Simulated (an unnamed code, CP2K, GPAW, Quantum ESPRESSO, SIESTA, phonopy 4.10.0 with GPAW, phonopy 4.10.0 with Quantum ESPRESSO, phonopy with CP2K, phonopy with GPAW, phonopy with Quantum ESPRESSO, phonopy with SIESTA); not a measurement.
## Sb (Antimony): frozen phonons in the unit cell

Aim: the zone-centre modes of Sb (Antimony) from the forces on displaced atoms, in more than one program.

Main program and level: unnamed code; DFT LDA, scalar-relativistic, plane waves, PAW (first level).

The experiments to compare with:

“Effect of pressure on the Raman modes of antimony” (2006, arxiv:cond-mat/0608676) quotes from earlier work for Sb, A7 (Sb-I) (quoted from earlier work, 4 K): lattice constant a (a, hexagonal cell) 4.3007 Å.

“Two-dimensional antimonene single crystals grown by van der Waals epitaxy” (2016, pmc:5116078) reports for Sb, rhombohedral beta-phase (grey arsenic type), by Raman spectroscopy, 532 nm excitation, Lorentz fit (bulk-thickness antimony): Raman mode (A1g, out-of-plane) 149.2 cm⁻¹.

Most raw output is cut from this account.

### Step 1. The structure

Symmetry: R-3m, No. 166, trigonal system. The conventional cell has a = 4.308 Å, b = 4.308 Å, c = 11.274 Å, α = 90.00°, β = 90.00°, γ = 120.00°. Sb has 3 Sb at 2.91 Å nearest.

### Step 2. A probe with smearing

A cheap run with smearing and empty bands tells whether the crystal has a gap, which sets the smearing width and the k meshes later on.

Contents of input.yaml:

```yaml
crystal:
  lattice:
    - [2.1542, 1.24372795, 3.758]
    - [-2.1542, 1.24372795, 3.758]
    - [0.0, -2.4874559, 3.758]
  atoms:
    - { symbol: Sb, position: [0.23349, 0.23349, 0.23349] }
    - { symbol: Sb, position: [0.76651, 0.76651, 0.76651] }
kpoints:
  mp_grid: { grid: [6, 6, 6] }
hamiltonian:
  xc: lda
scf:
  occupations: { method: gaussian, width: 0.1 }
output:
  forces: true
  stress: true
  eigenvalues: true
```

Started as:

```sh
$ dft run input.yaml --threads 4 --pin off --max-ram 9216MiB --backend cpu --events-out ev --progress --plain --runs-dir out
```

The job ended after 2 s (4 threads of Intel Xeon Platinum 8375C at 2.90GHz (Ice Lake), shared host; peak memory 0.4 GiB; 3.3 s of CPU time).

Worked out from the results:

```
pressure          : -1.121 GPa
volume per atom   : 30.21 Å³
gap on the k-mesh : 0 eV
```

No gap opens on this mesh, so smearing is kept; the start stands at -1.1 GPa.

### Step 3. Relaxation

Harmonic phonons need atoms free of forces, and the cell at zero pressure is wanted, so the reference level first brings cell and atoms to rest.

input.yaml, the sections that differ from step 2:

```yaml
kpoints:
  mp_grid: { grid: [12, 12, 12] }
output:
  forces: true
  stress: true
  eigenvalues: true
  write_density: true
  write_potential: true
  elf: true
  volumetric_format: npy
relax:
  adjacent_minimum: "off"
  f_tol: 0.005
  max_steps: 80
  cell: { stress_tol: 0.05 }
# crystal, hamiltonian, scf: as in step 2
```

Run time: 21 s. Hardware: 4 threads; peak memory 0.58 GiB.

Relaxation path:

```
step  energy less that of the first step (eV)  largest force component (eV/Å)  pressure (GPa)  volume (Å³)
   1                                   0.0000                          0.0479           -1.18        60.41
   2                                  -0.0080                          0.0835            0.68        58.06
   3                                  -0.0105                          0.0279            0.09        58.44
   4                                  -0.0109                          0.0281           -0.05        58.34
   5                                  -0.0109                          0.0120            0.02        58.34
   6                                  -0.0110                          0.0003            0.00        58.35
  7*                                  -0.0105                          0.0004            0.01        58.35
```

Relaxation steps marked * repeat the geometry before them on a plane-wave basis chosen anew for their cell, so energy and pressure can jump there.

The run keeps the 12 symmetry operations that it works with, so distortions that break them were not tested.

```
conventional cell, symmetrised  before   after  change
                         a (Å)   4.308   4.294  -0.3 %
                         b (Å)   4.308   4.294  -0.3 %
                         c (Å)  11.274  10.960  -2.8 %
              volume (Å³/atom)   30.21   29.17  -3.4 %
```

The atoms that moved most (Å, as changes of fractional coordinates times the final cell):

```
atom     dx     dy      dz  length
 Sb1  0.000  0.000   0.027   0.027
 Sb2  0.000  0.000  -0.027   0.027
```

The relaxed structure:

```cif
data_structure
_symmetry_space_group_name_H-M 'P 1'
_symmetry_Int_Tables_number 1
_cell_length_a 4.4153
_cell_length_b 4.4153
_cell_length_c 4.4153
_cell_angle_alpha 58.195
_cell_angle_beta 58.195
_cell_angle_gamma 58.195
_cell_volume 58.35
loop_
_atom_site_label
_atom_site_type_symbol
_atom_site_fract_x
_atom_site_fract_y
_atom_site_fract_z
_atom_site_occupancy
Sb1 Sb 0.23591 0.23591 0.23591 1
Sb2 Sb 0.76409 0.76409 0.76409 1
```

Numbers from this step:

```
pressure        : 0.005409 GPa
volume per atom : 29.17 Å³
```

### Step 4. Tight relaxation

Linear response wants forces and stress near zero, so the relaxation is tightened. Mesh or smearing change with it, which can move the cell a little.

Contents of input.yaml:

```yaml
crystal:
  lattice:
    - [2.1471153188, 1.2396376073, 3.6534603468]
    - [-2.1471153188, 1.2396376073, 3.6534603468]
    - [0.0, -2.4792752146, 3.6534603468]
  atoms:
    - { symbol: Sb, position: [0.2359095335, 0.2359095335, 0.2359095335] }
    - { symbol: Sb, position: [0.7640904665, 0.7640904665, 0.7640904665] }
kpoints:
  mp_grid: { grid: [12, 12, 12] }
hamiltonian:
  xc: lda
scf:
  occupations: { method: methfessel_paxton, width: 0.15 }
output:
  forces: true
  stress: true
  eigenvalues: true
relax:
  adjacent_minimum: "off"
  f_tol: 0.001
  max_steps: 60
  cell: { stress_tol: 0.01 }
```

Wall time 11 s (4 threads); peak memory 0.56 GiB.

Little changed from the start: no atom moved by 0.005 Å and no cell edge by 0.1 %.

Numbers from this step:

* pressure: -7.35e-4 GPa
* volume per atom: 29.19 Å³

The pressure is down to 7.3e-4 GPa, small enough for phonons.

### Step 5. Linear response in the unnamed code

Linear response needs no supercell and no finite shift, so it serves as the reference.

Contents of input.yaml:

```yaml
crystal:
  lattice:
    - [2.1475744197, 1.2399026693, 3.6536051885]
    - [-2.1475744197, 1.2399026693, 3.6536051885]
    - [0.0, -2.4798053386, 3.6536051885]
  atoms:
    - { symbol: Sb, position: [0.2358434817, 0.2358434817, 0.2358434817] }
    - { symbol: Sb, position: [0.7641565183, 0.7641565183, 0.7641565183] }
kpoints:
  mp_grid: { grid: [12, 12, 12] }
hamiltonian:
  xc: lda
scf:
  occupations: { method: fermi_dirac, width: 0.1 }
output:
  eigenvalues: true
phonons:
  method: dfpt
```

It took 36 s on 4 threads; peak memory 1.8 GiB; 2.2 min of CPU time.

Numbers from this step:

| Property | Result |
| --- | --- |
| sum-rule residual before enforcement | 2.31e-5 eV/Å² |
| highest optical zone-centre mode (no LO-TO term) | 137.6 cm⁻¹ |
| lowest optical zone-centre mode | 89.44 cm⁻¹ |

No LO-TO term; unit eigenvectors of the mass-weighted matrix. Modes at Γ:

```
mode  frequency (cm⁻¹)
   1               0.0
   2               0.0
   3               0.0
   4              89.4
   5              89.4
   6             137.5
```

Displacements in mode 5 (89.4 cm⁻¹), the largest set to 1:
```
Sb1  0.00  1.00  0.00
Sb2  0.00 -1.00  0.00
```

Displacements in mode 6 (137.5 cm⁻¹), the largest set to 1:
```
Sb1  0.00  0.00 -1.00
Sb2  0.00  0.00  1.00
```

The lowest optical mode at Γ lies at 89 cm⁻¹.

### Step 6. Atoms to rest in the given cell, Quantum ESPRESSO LDA

The cell is kept, and the atoms are brought to rest at this level, so that the force constants belong to its own geometry. Plane waves with GBRV ultrasoft potentials: the basis doesn't move with the atoms and converges with the cutoff.

This step: DFT LDA, plane waves, GBRV ultrasoft pseudopotentials (Quantum ESPRESSO 7.5).

Contents of relax.py:

```python
import os
import numpy as np
from ase.io import read, write
from ase.calculators.espresso import Espresso, EspressoProfile
from ase.constraints import FixSymmetry
from ase.optimize import BFGS

def calculator(label):
    return Espresso(profile=EspressoProfile(command='mpirun -n 4 pw.x -nk 4', pseudo_dir=os.path.abspath('pseudo')), directory=label,
                    pseudopotentials={'Sb': 'Sb.upf'}, kpts=(12, 12, 12),
                    input_data=dict(ecutwfc=40.0, ecutrho=240.0, occupations='smearing', smearing='fd', degauss=0.00735, conv_thr=1e-10,
                                    mixing_beta=0.7, electron_maxstep=200, tprnfor=True, tstress=False))

atoms = read('POSCAR')
atoms.set_constraint(FixSymmetry(atoms, symprec=1e-3))
atoms.calc = calculator('relax')
opt = BFGS(atoms, trajectory='relax.traj')
if not opt.run(fmax=0.002, steps=80):
    raise RuntimeError('relaxation not converged')
print('cell', atoms.cell.cellpar().round(4), 'volume per atom', round(atoms.get_volume() / len(atoms), 4))
```

Contents of POSCAR:

```
Sb
 1.0000000000000000
     2.1475744196932536    1.2399026693146542    3.6536051884894722
    -2.1475744196932536    1.2399026693146542    3.6536051884894722
     0.0000000000000000   -2.4798053386293089    3.6536051884894722
 Sb 
   2
Direct
  0.2358434816912090  0.2358434816912089  0.2358434816912089
  0.7641565183087908  0.7641565183087908  0.7641565183087909
```

Started as:

```sh
$ python relax.py
```

Hardware: 4 MPI ranks.

Hardly anything moved in the relaxation; the energy changed by under 0.2 meV an atom.

The free energy falls by 0.1 meV an atom, and the optimiser's largest gradient ends at 6.6e-4 eV/Å.

### Step 7. Forces on displaced atoms, Quantum ESPRESSO LDA

At the zone centre all cells move alike, so single atoms of the unit cell are moved, by 0.02 Å along the few directions that symmetry leaves unlike.

Contents of forces.py:

```python
import os
import numpy as np
from ase.io import read, write
from ase.calculators.espresso import Espresso, EspressoProfile
from glob import glob

def calculator(label):
    return Espresso(profile=EspressoProfile(command='mpirun -n 4 pw.x -nk 4', pseudo_dir=os.path.abspath('pseudo')), directory=label,
                    pseudopotentials={'Sb': 'Sb.upf'}, kpts=(12, 12, 12),
                    input_data=dict(ecutwfc=40.0, ecutrho=240.0, occupations='smearing', smearing='fd', degauss=0.00735, conv_thr=1e-10,
                                    mixing_beta=0.7, electron_maxstep=200, tprnfor=True, tstress=False))

forces = []
for name in sorted(glob('POSCAR-*')):
    atoms = read(name, format='vasp')
    atoms.calc = calculator(name.replace('POSCAR', 'disp'))
    forces.append(atoms.get_forces())
    print(name, 'energy', round(atoms.get_potential_energy(), 6), 'eV  largest force', round(float(abs(forces[-1]).max()), 5), 'eV/A', flush=True)
np.save('forces.npy', np.array(forces))
```

Contents of POSCAR:

```
Sb
 1.0000000000000000
     2.1475744075534027    1.2399026789723757    3.6536051943439301
    -2.1475744075534031    1.2399026789723757    3.6536051943439305
     0.0000000000000000   -2.4798053079447504    3.6536052113121378
 Sb 
   2
Direct
  0.2362708000000000  0.2362708000000001  0.2362708000000000
  0.7637292000000001  0.7637291999999998  0.7637291999999999
```

Contents of displace.py:

```python
import phonopy
from phonopy.interface.calculator import read_crystal_structure, write_supercells_with_displacements

cell, info = read_crystal_structure('POSCAR', interface_mode='vasp')
ph = phonopy.Phonopy(cell, supercell_matrix=[1, 1, 1], primitive_matrix='P')
ph.generate_displacements(distance=0.02)
write_supercells_with_displacements('vasp', ph.supercell, ph.supercells_with_displacements)
ph.save('phonopy_disp.yaml')
print(len(ph.supercells_with_displacements), 'displaced supercells of', len(ph.supercell), 'atoms')
```

Started as:

```sh
$ python displace.py
$ python forces.py
```

The largest force components lie between 0.063 and 0.072 eV/Å.

### Step 8. From forces to phonons, Quantum ESPRESSO LDA

Forces over shifts give the constants, symmetry fills in the rest, and the drift of the forces is removed so that the acoustic modes vanish at Γ.

Contents of phonons.py:

```python
import numpy as np
import phonopy

ph = phonopy.load('phonopy_disp.yaml', produce_fc=False, is_nac=False)
f = np.load('forces.npy')
ph.forces = f - f.mean(axis=1, keepdims=True)
ph.produce_force_constants()
ph.symmetrize_force_constants()
ph.run_qpoints([[0, 0, 0]])
print('THz', np.round(ph.qpoints.frequencies[0], 3))
ph.set_irreps([0, 0, 0], degeneracy_tolerance=0.05)
ph.show_irreps()
```

Started as:

```sh
$ python phonons.py
```

Worked out from the results:

| Item | Value |
| --- | --- |
| highest optical zone-centre mode (no LO-TO term) | 135.1 cm⁻¹ |
| lowest optical zone-centre mode | 86.28 cm⁻¹ |

No LO-TO term; unit eigenvectors of the mass-weighted matrix. Modes at Γ:

```
mode  frequency (cm⁻¹)
   1               0.0
   2               0.0
   3               0.0
   4              86.3
   5              86.3
   6             135.1
```

Displacements in mode 5 (86.3 cm⁻¹), the largest set to 1:
```
Sb1  0.00  1.00  0.00
Sb2  0.00 -1.00  0.00
```

Displacements in mode 6 (135.1 cm⁻¹), the largest set to 1:
```
Sb1  0.00  0.00 -1.00
Sb2  0.00  0.00  1.00
```

The highest optical mode goes from 137.6 cm⁻¹ in the first level to 135.1 cm⁻¹ in the same cell.

### Step 9. Side by side: unnamed-code LDA and Quantum ESPRESSO LDA GBRV ultrasoft 40

Modes are matched by rank at each shared wavevector, so modes of unlike symmetry can be paired where their order differs.

Numbers from this step:

* root-mean-square difference: 2.93 cm⁻¹
* largest difference: 3.16 cm⁻¹

Mode numbers are those of the first run; the acoustic modes at Γ are left out. Frequencies side by side, by row:

```
q (reciprocal lattice)  mode  unnamed LDA (cm⁻¹)  Quantum ESPRESSO LDA GBRV ultrasoft 40 (cm⁻¹)
                 0 0 0     4              89.44                                          86.28
                 0 0 0     5              89.44                                          86.28
                 0 0 0     6              137.6                                          135.1
```

The largest difference on the solved modes is 3.2 cm⁻¹, 2.3 % of the first level's highest frequency, between 89 and 86 cm⁻¹ as paired by rank.

### Step 10. Atoms to rest in the given cell, GPAW LDA

The cell is kept, and the atoms are brought to rest at this level, so that the force constants belong to its own geometry. Plane waves don't move with the atoms and converge with the cutoff; the PAW setups add fixed atomic parts.

This step: DFT LDA, scalar-relativistic, plane waves, GPAW PAW setups (GPAW 26.7.0).

Contents of relax.py:

```python
import os
import numpy as np
from ase.io import read, write
from gpaw import GPAW, PW, FermiDirac
from ase.constraints import FixSymmetry
from ase.optimize import BFGS

def calculator(label):
    return GPAW(mode=PW(600), xc='LDA', kpts={'size': (12, 12, 12), 'gamma': True}, occupations=FermiDirac(0.1),
                convergence={'forces': 1e-4, 'density': 1e-7}, maxiter=200, txt=label + '.txt')

atoms = read('POSCAR')
atoms.set_constraint(FixSymmetry(atoms, symprec=1e-3))
atoms.calc = calculator('relax')
opt = BFGS(atoms, trajectory='relax.traj')
if not opt.run(fmax=0.002, steps=80):
    raise RuntimeError('relaxation not converged')
print('cell', atoms.cell.cellpar().round(4), 'volume per atom', round(atoms.get_volume() / len(atoms), 4))
```

Contents of POSCAR:

```
Sb
 1.0000000000000000
     2.1475744196932536    1.2399026693146542    3.6536051884894722
    -2.1475744196932536    1.2399026693146542    3.6536051884894722
     0.0000000000000000   -2.4798053386293089    3.6536051884894722
 Sb 
   2
Direct
  0.2358434816912090  0.2358434816912089  0.2358434816912089
  0.7641565183087908  0.7641565183087908  0.7641565183087909
```

Started as:

```sh
$ mpirun -n 4 gpaw python relax.py
```

No atom moved by 0.005 Å in the relaxation.

The free energy falls by 0.0 meV an atom, and the optimiser's largest gradient ends at 4.1e-5 eV/Å.

### Step 11. Forces on displaced atoms, GPAW LDA

Contents of forces.py:

```python
import os
import numpy as np
from ase.io import read, write
from gpaw import GPAW, PW, FermiDirac
from glob import glob
from ase.parallel import parprint, world

def calculator(label):
    return GPAW(mode=PW(600), xc='LDA', kpts={'size': (12, 12, 12), 'gamma': True}, occupations=FermiDirac(0.1),
                convergence={'forces': 1e-4, 'density': 1e-7}, maxiter=200, txt=label + '.txt')

forces = []
for name in sorted(glob('POSCAR-*')):
    atoms = read(name, format='vasp')
    atoms.calc = calculator(name.replace('POSCAR', 'disp'))
    forces.append(atoms.get_forces())
    parprint(name, 'energy', round(atoms.get_potential_energy(), 6), 'eV  largest force', round(float(abs(forces[-1]).max()), 5), 'eV/A', flush=True)
if world.rank == 0:
    np.save('forces.npy', np.array(forces))
```

Contents of POSCAR:

```
Sb
 1.0000000000000000
     2.1475744075534027    1.2399026789723757    3.6536051943439301
    -2.1475744075534031    1.2399026789723757    3.6536051943439305
     0.0000000000000000   -2.4798053079447504    3.6536052113121378
 Sb 
   2
Direct
  0.2359403000000000  0.2359403000000000  0.2359403000000000
  0.7640597000000001  0.7640596999999998  0.7640597000000000
```

displace.py is that of step 7.

Started as:

```sh
$ python displace.py
$ mpirun -n 4 gpaw python forces.py
```

Worked out from the results:

| Item | Value |
| --- | --- |
| net force left over, by displaced cell | 0, 1.00e-5 eV/Å |

The largest force components lie between 0.065 and 0.072 eV/Å.

### Step 12. From forces to phonons, GPAW LDA

phonons.py is that of step 8.

Started as:

```sh
$ python phonons.py
```

Numbers from this step:

- highest optical zone-centre mode (no LO-TO term): 135.9 cm⁻¹
- lowest optical zone-centre mode: 85.9 cm⁻¹

No LO-TO term; unit eigenvectors of the mass-weighted matrix. Modes at Γ:

```
mode  frequency (cm⁻¹)
   1               0.0
   2               0.0
   3               0.0
   4              85.9
   5              85.9
   6             135.9
```

The highest optical mode goes from 137.6 cm⁻¹ in the first level to 135.9 cm⁻¹ in the same cell.

### Step 13. The two compared: unnamed-code LDA and GPAW LDA 600

Modes are paired by rank here, not by symmetry.

Numbers from this step:

```yaml
root_mean_square_difference: 3.05 cm⁻¹
largest_difference: 3.54 cm⁻¹
```

Mode numbers are those of the first run; the acoustic modes at Γ are left out. Frequencies side by side, by row:

```
q (reciprocal lattice)  mode  unnamed LDA (cm⁻¹)  GPAW LDA 600 (cm⁻¹)
                 0 0 0     4              89.44                 85.9
                 0 0 0     5              89.44                 85.9
                 0 0 0     6              137.6                135.9
```

The largest difference on the solved modes is 3.5 cm⁻¹, 2.6 % of the first level's highest frequency, between 89 and 86 cm⁻¹ as paired by rank.

(Part 1 of 2 ends here.)

[Host names and launcher messages were left out of these logs when they were recorded.]

[Logs are printed without paths, hosts, clocks, repeated set-up lines and the standing remarks that a program may print on its own settings, such as how far it seeks lower states.]

[Hosts, paths, dates, database ids (printed as entryN), source tags and the programs' standing remarks are cut or masked in the printed files.]
